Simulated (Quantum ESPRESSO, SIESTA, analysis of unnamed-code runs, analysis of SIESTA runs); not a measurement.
# As_i (4-fold void) in AlAs (F-43m): levels and formation energies (SIESTA), part 3 of 3

Question: at which Fermi levels does As_i (4-fold void) in AlAs (F-43m) change its charge? Model: a cell of 54 host atoms with 1 As put in.

SIESTA 5.4.2; SIESTA numerical-orbital DFT, PBEsol, DZP basis, PseudoDojo 0.4.1 potentials converted to PSML; charged supercells in a uniform background, point-charge correction with alignment at far sites.

So far. Step 2 (Band edges): The gap at this level is 1.52 eV. Step 3 (Relaxing each charge state): Against the host's sites the lattice moves most at charge −3 (0.22 Å); the smallest move among the states is 0.13 Å.

**4. Corrections and levels**

A charged cell interacts with its images and the background. The point-charge term, screened by the static dielectric constant, takes that out, and the potential far from the defect is aligned with the host's. Chemical potentials: Al (fcc) and As (grey arsenic (A7)), run alike.

By state, in eV; the first energy still holds the atoms taken out or put in:

```
charge  moment (μB)  energy over the host, electrons at the valence top  point-charge term  potential shift at far sites  its spread  correction
    −3            0                                            -2873.52              1.381                        -0.033       0.012       1.479
    −2            1                                            -2874.95              0.614                        -0.043       0.009       0.700
    −1            0                                            -2876.22              0.153                        -0.055       0.008       0.209
    −1            2                                            -2876.24              0.153                        -0.058       0.010       0.211
     0            1                                            -2877.44              0.000                             -           -       0.000
     0            3                                            -2877.34              0.000                             -           -       0.000
    +1            0                                            -2878.57              0.153                        -0.076       0.013       0.077
    +1            4                                            -2877.17              0.153                        -0.125       0.015       0.029
```

Potentials at atomic sites for charge −3, some of the atoms; distances and the model charge refer to the site on which the defect was built:

```
atom  distance from that site (Å)  potential less the host's (eV)  point-charge model (eV)
 Al3                        2.387                           0.322                    0.550
 As4                        3.053                           0.258                    0.255
Al19                        4.756                          -0.079                   -0.071
Al13                        4.770                          -0.085                   -0.073
Al41                        4.776                          -0.081                   -0.073
As10                        4.913                          -0.042                   -0.081
Al17                        6.208                          -0.157                   -0.128
Al11                        6.212                          -0.153                   -0.129
As30                        6.362                          -0.183                   -0.145
As14                        6.366                          -0.181                   -0.146
Al31                        7.397                          -0.221                   -0.189
```

Over the charge states the far sites scatter by a standard deviation of up to 0.01 eV about the model once its mean shift is taken off, which is the uncertainty of the alignment.

Limit set by the element alone; other compounds of these elements are not counted. Chemical potentials from the elements' reference states: Al 0.00 eV, As -1.01 eV. Formation energies (Al-rich), with the Fermi level at the valence top and at the conduction bottom (gap 1.52 eV):

```
charge  at valence top (eV)  at conduction bottom (eV)  correction included (eV)
    +1                 4.30                       5.82                      0.08
     0                 5.36                       5.36                      0.00
    −1                 6.77                       5.25                      0.21
    −2                 8.54                       5.51                      0.70
    −3                10.75                       6.20                      1.48
```

Fermi level (eV), lowest formation energy (eV) and a bar from the least value:
```
     0.00       4.30 
     0.14       4.44 ####
     0.28       4.58 ########
     0.41       4.72 ############
     0.55       4.85 ################
     0.69       4.99 ####################
     0.83       5.13 ########################
     0.97       5.27 ############################
     1.10       5.36 ##############################
     1.24       5.36 ##############################
     1.38       5.36 ##############################
     1.52       5.25 ###########################
```

Limit set by the element alone; other compounds of these elements are not counted. Chemical potentials from the elements' reference states: As 0.00 eV, Al -1.01 eV. Formation energies (As-rich), with the Fermi level at the valence top and at the conduction bottom (gap 1.52 eV):

```
charge  at valence top (eV)  at conduction bottom (eV)  correction included (eV)
    +1                 3.29                       4.81                      0.08
     0                 4.35                       4.35                      0.00
    −1                 5.76                       4.24                      0.21
    −2                 7.53                       4.50                      0.70
    −3                 9.74                       5.19                      1.48
```

(Fermi level (eV), lowest formation energy (eV)): (0.00, 3.29), (0.14, 3.43), (0.28, 3.57), (0.41, 3.71), (0.55, 3.85), (0.69, 3.98), (0.83, 4.12), (0.97, 4.26), (1.10, 4.35), (1.24, 4.35), (1.38, 4.35), (1.52, 4.24)

So at this level: (+1/0) at 1.05 eV (1.13 without the correction), (0/−1) at 1.41 eV (1.20 without the correction), (−1/−2) at 1.77 eV (1.29 without the correction) and (−2/−3) at 2.21 eV (1.43 without the correction), in a gap of 1.52 eV. (−1/−2) and (−2/−3) lie outside the gap, so the charge beyond is not the lowest at any Fermi level in the gap, within the error of the correction.

Charge transition levels, in eV, zero at the valence-band top of the host:

```
                    conduction bottom  valence top
As_i (4-fold void)               1.52         0.00
```

```
                      level  energy (eV)
As_i (4-fold void)   (+1/0)         1.05
As_i (4-fold void)   (0/−1)         1.41
As_i (4-fold void)  (−1/−2)         1.77
```

**5. Outcome**

* gap of the host (SIESTA, PBEsol): 1.52 eV
* level (plus 1/0), SIESTA, PBEsol, DZP, 2×2×2: 1.05 eV above the valence top
* level (0/minus 1), SIESTA, PBEsol, DZP, 2×2×2: 1.41 eV above the valence top

At the level trusted most (SIESTA, PBEsol, DZP, 2×2×2) the charge changes at 1.05 eV (+1/0) and 1.41 eV (0/−1) above the valence top, in a gap of 1.52 eV. (0/−1) lies within 0.15 eV of a band edge, so whether the charge beyond is stable at all is within the error of the correction. Of the charges placed (−3, −2, −1, 0 and +1), the lowest changes at 1.05 eV (+1/0) and 1.41 eV (0/−1) above the valence top, in a gap of 1.52 eV. (−1/−2) and (−2/−3) reach a band edge before or after the correction; the carrier may then sit in a band, where the point-charge correction doesn't apply and the value depends on how these k-points fill the band, which is not corrected here. Not obtained: charge +1 with moment 2 μB (time limit). Only the charges −3, −2, −1, 0 and +1 were placed; others may be stable too. Limits: PBEsol makes the gap too small and tends to spread out bound carriers.

Source: calculation with analysis of SIESTA runs.

[Logs are printed without paths, hosts, clocks, repeated set-up lines and the standing remarks that a program may print on its own settings, such as how far it seeks lower states.]

[Hosts, paths, dates, database ids (printed as entryN), source tags and the programs' standing remarks are cut or masked in the printed files.]

[For some hosts the program warned that the k-mesh of the response run may be too coarse for force constants and the static dielectric constant; such warnings are not shown here.]

[Charge tables in the logs are Mulliken or Hirshfeld populations, whose sizes and signs can differ; where basis functions stand at a vacancy, SIESTA counts their charge against the missing atom's valence.]

[In relaxation paths of CP2K, step 0 can be the structure after the first move, since the trajectory file begins there, and the last row can be the final structure solved once more.]

[This study's Quantum ESPRESSO runs used version 7.5.]
